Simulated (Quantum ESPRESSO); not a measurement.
# Tuning a hybrid functional on InAs, part 2 of 3

Aim: the gap of InAs for a series of mixing parameters, and the slope.

Quantum ESPRESSO 7.5; DFT PBE, scalar-relativistic, plane waves, PseudoDojo norm-conserving pseudopotentials, table sr-pbe-0.4.1-standard (the session's first sound run).

So far. Step 2 (Ground state): The run ends at a pressure of 4.45 GPa.

The database entry behind the starting cell differs from later determinations by our own check (about 0.4 % short), so it need not match the best structure at ambient conditions.

## (3) Hybrid run, α = 0.01

A share α of the semilocal exchange (in the screened form, of its short-range part) is replaced by exact exchange; cell, mesh and files are the same in all hybrid runs, which are listed by α.

This step: DFT PBE0-type hybrid, scalar-relativistic, plane waves, PseudoDojo norm-conserving pseudopotentials, table sr-pbe-0.4.1-standard (Quantum ESPRESSO 7.5).

scf.in reads:

```
 &control
    calculation='scf',
    prefix='x',
    outdir='./tmp',
    pseudo_dir='./pseudo',
    tprnfor=.false.,
    tstress=.false.,
 /
 &system
    ibrav=0,
    nat=2,
    ntyp=2,
    ecutwfc=84.0,
    input_dft='pbe0',
    occupations='smearing',
    smearing='gaussian',
    degauss=0.001,
    nqx1=4,
    nqx2=4,
    nqx3=4,
    ecutfock=126,
    exx_fraction=0.01,
 /
 &electrons
    conv_thr=1.0d-08,
    mixing_beta=0.7,
    electron_maxstep=100,
 /
ATOMIC_SPECIES
 In    114.8180  In.upf
 As     74.9216  As.upf
CELL_PARAMETERS angstrom
     0.000000000    3.018000000    3.018000000
     3.018000000    0.000000000    3.018000000
     3.018000000    3.018000000    0.000000000
ATOMIC_POSITIONS crystal
 In     0.000000000   0.000000000   0.000000000
 As     0.750000000   0.750000000   0.750000000
K_POINTS automatic
 4 4 4 0 0 0
```

The run is started by

```sh
$ OMP_NUM_THREADS=1 mpirun -n 4 pw.x -nk 4 -in scf.in > scf.out
```

Output:

```text
[banner, memory and clock lines left out]
Program PWSCF v.7.5

     IMPORTANT: XC functional enforced from input :
     Exchange-correlation= PBE0
                           (   6   4   8   4   0   0   0)
     EXX-fraction              =        0.25
     Any further DFT definition will be discarded
     Please, verify this is what you really want

     EXX fraction changed:   0.01
     Message from routine setup :
     BEWARE: nonlinear core correction is not consistent with hybrid XC
     Message from routine setup:
     using ibrav=0 with symmetry is DISCOURAGED, use correct ibrav instead

     EXX: q-point mesh:     4    4    4
     EXX: setup a grid of 64 q-points centered on each k-point
     (k+q)-points:
   0.0000000   0.0000000   0.0000000         1    1
   0.1767767   0.1767767  -0.1767767         2    1
  -0.3535534  -0.3535534   0.3535534         3    1
  -0.1767767  -0.1767767   0.1767767         2   -1
   0.1767767  -0.1767767   0.1767767         2    4
   0.3535534   0.0000000  -0.0000000         4    1
  -0.1767767  -0.5303301   0.5303301         5    1
   0.0000000  -0.3535534   0.3535534         6    1
  -0.3535534   0.3535534  -0.3535534         3    4
  -0.1767767   0.5303301  -0.5303301         5    4
  -0.7071068  -0.0000000   0.0000000         7    1
   0.1767767  -0.5303301   0.5303301         5   -4
  -0.1767767   0.1767767  -0.1767767         2   -4
  -0.0000000   0.3535534  -0.3535534         6   -1
   0.1767767   0.5303301  -0.5303301         5   -1
  -0.3535534  -0.0000000   0.0000000         4   -1
[...]
0.5303301  -0.5303301   0.1767767         5   -9
   0.7071068  -0.3535534   0.0000000         8   -1
   0.1767767   0.5303301   0.5303301         5    2
  -0.3535534  -0.0000000  -0.3535534         6    6
   0.0000000  -0.0000000  -0.3535534         4   -9
  -0.5303301  -0.5303301   0.1767767         5   12
  -0.3535534  -0.3535534   0.0000000         6  -11
  -0.1767767  -0.1767767  -0.1767767         2    2

     G-vector sticks info

     bravais-lattice index     =            0
     lattice parameter (alat)  =       8.0655  a.u.
     unit-cell volume          =     371.0089 (a.u.)^3
     number of atoms/cell      =            2
     number of atomic types    =            2
     number of electrons       =        28.00
     number of Kohn-Sham states=           18
     kinetic-energy cutoff     =      84.0000  Ry
     charge density cutoff     =     336.0000  Ry
     cutoff for Fock operator  =     126.0000  Ry
     scf convergence threshold =      1.0E-08
     mixing beta               =       0.7000
     number of iterations used =            8  plain     mixing
     Exchange-correlation= PBE0
                           (   6   4   8   4   0   0   0)
     EXX-fraction              =        0.01

     celldm(1)=   8.065534  celldm(2)=   0.000000  celldm(3)=   0.000000
     celldm(4)=   0.000000  celldm(5)=   0.000000  celldm(6)=   0.000000

     crystal axes: (cart. coord. in units of alat)
               a(1) = (   0.000000   0.707107   0.707107 )
               a(2) = (   0.707107   0.000000   0.707107 )
               a(3) = (   0.707107   0.707107   0.000000 )

     reciprocal axes: (cart. coord. in units 2 pi/alat)
               b(1) = ( -0.707107  0.707107  0.707107 )
               b(2) = (  0.707107 -0.707107  0.707107 )
               b(3) = (  0.707107  0.707107 -0.707107 )

     PseudoPot. # 1 for In read from file:
     ./pseudo/In.upf
     Pseudo is Norm-conserving + core correction, Zval = 13.0
     Using radial grid of 1964 points,  6 beta functions with:
                l(1) =   0
                l(2) =   0
                l(3) =   1
                l(4) =   1
                l(5) =   2
                l(6) =   2

     PseudoPot. # 2 for As read from file:
     ./pseudo/As.upf
     Pseudo is Norm-conserving + core correction, Zval = 15.0
     Using radial grid of 1358 points,  6 beta functions with:
                l(1) =   0
                l(2) =   0
                l(3) =   1
                l(4) =   1
                l(5) =   2
                l(6) =   2

     atomic species   valence    mass     pseudopotential
     In               13.00   114.81800     In( 1.00)
     As               15.00    74.92160     As( 1.00)

     24 Sym. Ops. (no inversion) found

   Cartesian axes

     site n.     atom                  positions (alat units)
         1        In     tau(   1) = (   0.0000000   0.0000000   0.0000000  )
         2        As     tau(   2) = (   1.0606602   1.0606602   1.0606602  )

     number of k points=     8  Gaussian smearing, width (Ry)=  0.0010
                       cart. coord. in units 2pi/alat
        k(    1) = (   0.0000000   0.0000000   0.0000000), wk =   0.0312500
        k(    2) = (   0.1767767   0.1767767  -0.1767767), wk =   0.2500000
        k(    3) = (  -0.3535534  -0.3535534   0.3535534), wk =   0.1250000
        k(    4) = (   0.3535534   0.0000000   0.0000000), wk =   0.1875000
        k(    5) = (  -0.1767767  -0.5303301   0.5303301), wk =   0.7500000
        k(    6) = (   0.0000000  -0.3535534   0.3535534), wk =   0.3750000
        k(    7) = (  -0.7071068   0.0000000   0.0000000), wk =   0.0937500
        k(    8) = (  -0.7071068   0.3535534   0.0000000), wk =   0.1875000

     Dense  grid:    38709 G-vectors     FFT dimensions: (  48,  48,  48)

     EXX: ACE will be initialized later

     Initial potential from superposition of free atoms

     starting charge      27.9959, renormalised to      28.0000
     Starting wfcs are   18 randomized atomic wfcs

     per-process dynamical memory:    30.3 Mb

     Self-consistent Calculation

     iteration #  1     ecut=    84.00 Ry     beta= 0.70
     Davidson diagonalization with overlap
     ethr =  1.00E-02,  avg # of iterations =  4.2

     Threshold (ethr) on eigenvalues was too large:
     Diagonalizing with lowered threshold

     Davidson diagonalization with overlap
     ethr =  2.73E-04,  avg # of iterations =  2.0

     total energy              =    -345.03717177 Ry
     estimated scf accuracy    <       0.07738714 Ry

     iteration #  2     ecut=    84.00 Ry     beta= 0.70
     Davidson diagonalization with overlap
     ethr =  2.76E-04,  avg # of iterations =  2.4

     total energy              =    -345.05546344 Ry
     estimated scf accuracy    <       0.01951984 Ry

     iteration #  3     ecut=    84.00 Ry     beta= 0.70
     Davidson diagonalization with overlap
     ethr =  6.97E-05,  avg # of iterations =  2.0

     total energy              =    -345.05991676 Ry
     estimated scf accuracy    <       0.00037754 Ry

[...]
total energy              =    -345.05998065 Ry
     estimated scf accuracy    <       0.00000002 Ry

     iteration #  7     ecut=    84.00 Ry     beta= 0.70
     Davidson diagonalization with overlap
     ethr =  8.53E-11,  avg # of iterations =  3.4

     End of self-consistent calculation

          k = 0.0000 0.0000 0.0000 (  4909 PWs)   bands (ev):

   -26.7914 -26.7914 -26.7914 -26.7828 -26.7828  -6.2721  -6.2721  -6.2721
    -6.1485  -6.1485  -3.6874   8.0296   8.2114   8.2114   8.2114  12.1053
    12.1053  12.1053

          k = 0.1768 0.1768-0.1768 (  4816 PWs)   bands (ev):

   -26.7914 -26.7912 -26.7912 -26.7827 -26.7827  -6.3362  -6.2535  -6.2535
    -6.1472  -6.1472  -3.0802   4.4923   7.6337   7.6337   9.4591  12.8250
    12.8250  13.3965

          k =-0.3536-0.3536 0.3536 (  4850 PWs)   bands (ev):

   -26.7914 -26.7911 -26.7911 -26.7827 -26.7827  -6.3934  -6.2406  -6.2406
    -6.1400  -6.1400  -2.2044   2.4052   7.2127   7.2127   9.1657  12.8762
    12.8762  15.0848

          k = 0.3536 0.0000 0.0000 (  4833 PWs)   bands (ev):

   -26.7916 -26.7911 -26.7911 -26.7829 -26.7826  -6.3719  -6.2317  -6.2317
    -6.1662  -6.1373  -2.8797   4.4998   6.7687   6.7687  10.4614  11.0021
    14.4865  14.4865

          k =-0.1768-0.5303 0.5303 (  4831 PWs)   bands (ev):

   -26.7915 -26.7910 -26.7910 -26.7828 -26.7825  -6.4164  -6.2221  -6.2132
    -6.1640  -6.1352  -1.9739   2.7223   5.4483   6.4403  10.4798  12.4501
    14.1265  14.7931

          k = 0.0000-0.3536 0.3536 (  4836 PWs)   bands (ev):

   -26.7913 -26.7912 -26.7911 -26.7827 -26.7827  -6.3906  -6.2339  -6.2301
    -6.1505  -6.1460  -2.2922   3.2120   5.3565   7.1568  10.8112  13.2259
    13.5659  13.6838

          k =-0.7071 0.0000 0.0000 (  4800 PWs)   bands (ev):

   -26.7918 -26.7908 -26.7908 -26.7829 -26.7823  -6.4524  -6.1895  -6.1895
    -6.1875  -6.1260  -1.6561   2.3338   5.8648   5.8648   9.7314  10.2626
    17.5101  17.5102

          k =-0.7071 0.3536 0.0000 (  4788 PWs)   bands (ev):

   -26.7913 -26.7913 -26.7908 -26.7828 -26.7825  -6.4288  -6.2214  -6.1978
    -6.1634  -6.1404  -1.6039   2.4774   5.2296   5.3097  12.4445  12.5001
    13.2126  14.2977

     the Fermi energy is     8.2156 ev

!    total energy              =    -345.05998066 Ry
     estimated scf accuracy    <          1.5E-09 Ry
     smearing contrib. (-TS)   =      -0.00002410 Ry
     internal energy E=F+TS    =    -345.05995656 Ry

     convergence has been achieved in   7 iterations

     Using ACE for calculation of exact exchange

     EXX grid:     8801 G-vectors     FFT dimensions: (  30,  30,  30)
     ACE projected onto    18 (nbndproj) and applied to    18 (nbnd) bands

     EXX: now go back to refine exchange calculation

     per-process dynamical memory:   545.3 Mb

     Self-consistent Calculation

     iteration #  1     ecut=    84.00 Ry     beta= 0.70
     Davidson diagonalization with overlap
     ethr =  8.53E-11,  avg # of iterations =  9.5

     total energy              =    -344.51227749 Ry
     estimated scf accuracy    <       0.00006466 Ry

     iteration #  2     ecut=    84.00 Ry     beta= 0.70
     Davidson diagonalization with overlap
     ethr =  2.31E-07,  avg # of iterations =  2.0

     total energy              =    -344.51229617 Ry
     estimated scf accuracy    <       0.00000679 Ry

     iteration #  3     ecut=    84.00 Ry     beta= 0.70
     Davidson diagonalization with overlap
     ethr =  2.42E-08,  avg # of iterations =  2.0

     total energy              =    -344.51229777 Ry
     estimated scf accuracy    <       0.00000015 Ry

     iteration #  4     ecut=    84.00 Ry     beta= 0.70
     Davidson diagonalization with overlap
     ethr =  5.50E-10,  avg # of iterations =  3.0

     End of self-consistent calculation

          k = 0.0000 0.0000 0.0000 (  4909 PWs)   bands (ev):

[...]
12.1284  12.1284

          k = 0.1768 0.1768-0.1768 (  4816 PWs)   bands (ev):

[...]
12.8520  13.4238

          k =-0.3536-0.3536 0.3536 (  4850 PWs)   bands (ev):

[...]
12.9054  15.1168

          k = 0.3536 0.0000 0.0000 (  4833 PWs)   bands (ev):

[...]
14.5181  14.5181

          k =-0.1768-0.5303 0.5303 (  4831 PWs)   bands (ev):

[...]
14.1572  14.8276

          k = 0.0000-0.3536 0.3536 (  4836 PWs)   bands (ev):

[...]
13.5942  13.7146

          k =-0.7071 0.0000 0.0000 (  4800 PWs)   bands (ev):

[...]
17.5488  17.5489

          k =-0.7071 0.3536 0.0000 (  4788 PWs)   bands (ev):

[...]
13.2415  14.3292

     the Fermi energy is     8.1915 ev

!    total energy              =    -344.51229782 Ry
     estimated scf accuracy    <          7.6E-09 Ry
     smearing contrib. (-TS)   =      -0.00002410 Ry
     internal energy E=F+TS    =    -344.51227372 Ry

     convergence has been achieved in   4 iterations

     Using ACE for calculation of exact exchange
     ACE projected onto    18 (nbndproj) and applied to    18 (nbnd) bands

     total energy              =    -344.51229801 Ry
     Harris-Foulkes estimate   =    -344.51229801 Ry
     est. exchange err (dexx)  =       0.00000018 Ry
     - averaged Fock potential =       0.56114136 Ry
     + Fock energy (ACE)       =      -0.28054120 Ry

     EXX: now go back to refine exchange calculation

     per-process dynamical memory:   530.6 Mb

     Self-consistent Calculation

     iteration #  1     ecut=    84.00 Ry     beta= 0.70
     Davidson diagonalization with overlap
     ethr =  5.50E-10,  avg # of iterations =  2.0

     Threshold (ethr) on eigenvalues was too large:
     Diagonalizing with lowered threshold

     Davidson diagonalization with overlap
     ethr =  2.66E-11,  avg # of iterations =  3.1

     End of self-consistent calculation

          k = 0.0000 0.0000 0.0000 (  4909 PWs)   bands (ev):

[...]
12.1284  12.1284

          k = 0.1768 0.1768-0.1768 (  4816 PWs)   bands (ev):

[...]
12.8520  13.4237

          k =-0.3536-0.3536 0.3536 (  4850 PWs)   bands (ev):

[...]
12.9055  15.1168

          k = 0.3536 0.0000 0.0000 (  4833 PWs)   bands (ev):

[...]
14.5180  14.5180

          k =-0.1768-0.5303 0.5303 (  4831 PWs)   bands (ev):

   -26.8397 -26.8393 -26.8392 -26.8309 -26.8306  -6.4624  -6.2640  -6.2548
    -6.2048  -6.1757  -2.0469   2.6659   5.4049   6.3989  10.5019  12.4779
    14.1572  14.8276

          k = 0.0000-0.3536 0.3536 (  4836 PWs)   bands (ev):

   -26.8396 -26.8394 -26.8394 -26.8309 -26.8308  -6.4362  -6.2758  -6.2720
    -6.1911  -6.1866  -2.3672   3.1587   5.3127   7.1190  10.8335  13.2556
    13.5941  13.7146

          k =-0.7071 0.0000 0.0000 (  4800 PWs)   bands (ev):

   -26.8399 -26.8390 -26.8390 -26.8310 -26.8304  -6.4988  -6.2309  -6.2309
    -6.2287  -6.1665  -1.7271   2.2753   5.8198   5.8198   9.7518  10.2865
    17.5487  17.5488

          k =-0.7071 0.3536 0.0000 (  4788 PWs)   bands (ev):

   -26.8396 -26.8396 -26.8390 -26.8309 -26.8307  -6.4751  -6.2630  -6.2394
    -6.2041  -6.1810  -1.6746   2.4195   5.1847   5.2643  12.4738  12.5278
    13.2415  14.3292

     the Fermi energy is     8.1912 ev

!    total energy              =    -344.51229801 Ry
     estimated scf accuracy    <          8.4E-09 Ry
     smearing contrib. (-TS)   =      -0.00002410 Ry
     internal energy E=F+TS    =    -344.51227390 Ry

     convergence has been achieved in   1 iterations

     Using ACE for calculation of exact exchange
     ACE projected onto    18 (nbndproj) and applied to    18 (nbnd) bands

!!   total energy              =    -344.51229801 Ry
     Harris-Foulkes estimate   =    -344.51229801 Ry
     est. exchange err (dexx)  =          1.1E-10 Ry
     - averaged Fock potential =       0.56108270 Ry
     + Fock energy (ACE)       =      -0.28054150 Ry

     EXX self-consistency reached

     XML data file, charge density, pseudopotentials, collected wavefunctions
```

It took 1.7 min on 4 MPI ranks of Arm Neoverse V1, shared host; peak memory 0.56 GiB.

This step gave:

```
free energy                 : -4687.3286 eV
energy per atom             : -2343.6642 eV
gap on the mesh of this run : 0 eV
```

## (4) Hybrid run, α = 0.05

The geometry of step 3 again, with the exact exchange changed.

scf.in, as its differences from that of step 3:

```diff
@@ -21,3 +21,3 @@
     ecutfock=126,
-    exx_fraction=0.01,
+    exx_fraction=0.05,
  /
```

Output:

```text
[banner, memory and clock lines left out]
Program PWSCF v.7.5

     IMPORTANT: XC functional enforced from input :
     Exchange-correlation= PBE0
                           (   6   4   8   4   0   0   0)
     EXX-fraction              =        0.25
     Any further DFT definition will be discarded
     Please, verify this is what you really want

     EXX fraction changed:   0.05
     Message from routine setup :
[...]
convergence has been achieved in   1 iterations

     Using ACE for calculation of exact exchange
     ACE projected onto    18 (nbndproj) and applied to    18 (nbnd) bands

!!   total energy              =    -342.32262424 Ry
     Harris-Foulkes estimate   =    -342.32262424 Ry
     est. exchange err (dexx)  =          1.1E-09 Ry
     - averaged Fock potential =       2.80305235 Ry
     + Fock energy (ACE)       =      -1.40152588 Ry

     EXX self-consistency reached

     XML data file, charge density, pseudopotentials, collected wavefunctions
[key lines of the parts left out:]
the Fermi energy is     8.0927 ev
```

The job ended after 2.3 min (4 MPI ranks; peak memory 0.56 GiB; 9.1 min of CPU time).

## (5) Hybrid run, α = 0.1

The geometry of step 4 again, with the exact exchange changed.

scf.in, as its differences from that of step 4:

```diff
@@ -21,3 +21,3 @@
     ecutfock=126,
-    exx_fraction=0.05,
+    exx_fraction=0.1,
  /
```

Output:

```text
[banner, memory and clock lines left out]
Program PWSCF v.7.5

     IMPORTANT: XC functional enforced from input :
     Exchange-correlation= PBE0
                           (   6   4   8   4   0   0   0)
     EXX-fraction              =        0.25
     Any further DFT definition will be discarded
     Please, verify this is what you really want

     EXX fraction changed:   0.10
     Message from routine setup :
[...]
convergence has been achieved in   2 iterations

     Using ACE for calculation of exact exchange
     ACE projected onto    18 (nbndproj) and applied to    18 (nbnd) bands

!!   total energy              =    -339.58821822 Ry
     Harris-Foulkes estimate   =    -339.58821822 Ry
     est. exchange err (dexx)  =          5.0E-10 Ry
     - averaged Fock potential =       5.60200644 Ry
     + Fock energy (ACE)       =      -2.80100511 Ry

     EXX self-consistency reached

     XML data file, charge density, pseudopotentials, collected wavefunctions
[key lines of the parts left out:]
the Fermi energy is     8.0980 ev
```

It took 3.9 min on 4 MPI ranks; peak memory 0.56 GiB.

At α = 0.1 the gap is 0.295 eV.

## (6) Hybrid run, α = 0.15

The geometry of step 5 again, with the exact exchange changed.

scf.in, as its differences from that of step 5:

```diff
@@ -21,3 +21,3 @@
     ecutfock=126,
-    exx_fraction=0.1,
+    exx_fraction=0.15,
  /
```

Output:

```text
[banner, memory and clock lines left out]
Program PWSCF v.7.5

     IMPORTANT: XC functional enforced from input :
     Exchange-correlation= PBE0
                           (   6   4   8   4   0   0   0)
     EXX-fraction              =        0.25
     Any further DFT definition will be discarded
     Please, verify this is what you really want

     EXX fraction changed:   0.15
     Message from routine setup :
[...]
convergence has been achieved in   1 iterations

     Using ACE for calculation of exact exchange
     ACE projected onto    18 (nbndproj) and applied to    18 (nbnd) bands

!!   total energy              =    -336.85656757 Ry
     Harris-Foulkes estimate   =    -336.85656757 Ry
     est. exchange err (dexx)  =          4.7E-10 Ry
     - averaged Fock potential =       8.39422358 Ry
     + Fock energy (ACE)       =      -4.19711355 Ry

     EXX self-consistency reached

     XML data file, charge density, pseudopotentials, collected wavefunctions
[key lines of the parts left out:]
the Fermi energy is     8.1946 ev
```

The job ended after 2.8 min (4 MPI ranks; peak memory 0.56 GiB).

At α = 0.15 the gap is 0.547 eV, +252 meV from α = 0.1.

## (7) Hybrid run, α = 0.2

Against step 6, at the same geometry, the exact exchange changes.

scf.in, as its differences from that of step 6:

```diff
@@ -21,3 +21,3 @@
     ecutfock=126,
-    exx_fraction=0.15,
+    exx_fraction=0.2,
  /
```

Output:

```text
[banner, memory and clock lines left out]
Program PWSCF v.7.5

     IMPORTANT: XC functional enforced from input :
     Exchange-correlation= PBE0
                           (   6   4   8   4   0   0   0)
     EXX-fraction              =        0.25
     Any further DFT definition will be discarded
     Please, verify this is what you really want

     EXX fraction changed:   0.20
     Message from routine setup :
[...]
convergence has been achieved in   1 iterations

     Using ACE for calculation of exact exchange
     ACE projected onto    18 (nbndproj) and applied to    18 (nbnd) bands

!!   total energy              =    -334.12760269 Ry
     Harris-Foulkes estimate   =    -334.12760270 Ry
     est. exchange err (dexx)  =          5.4E-09 Ry
     - averaged Fock potential =      11.18052963 Ry
     + Fock energy (ACE)       =      -5.59027105 Ry

     EXX self-consistency reached

     XML data file, charge density, pseudopotentials, collected wavefunctions
[key lines of the parts left out:]
the Fermi energy is     8.2905 ev
```

Wall time 2.8 min (4 MPI ranks); peak memory 0.56 GiB.

At α = 0.2 the gap is 0.804 eV, +258 meV from α = 0.15.

[end of part 2 of 3]

[Launcher and loader lines and one remark on files are left out of these logs.]

[Logs are printed without paths, hosts, clocks, repeated set-up lines and the standing remarks that a program may print on its own settings, such as how far it seeks lower states.]

[Hosts, paths, dates, database ids (printed as entryN), source tags and the programs' standing remarks are cut or masked in the printed files.]
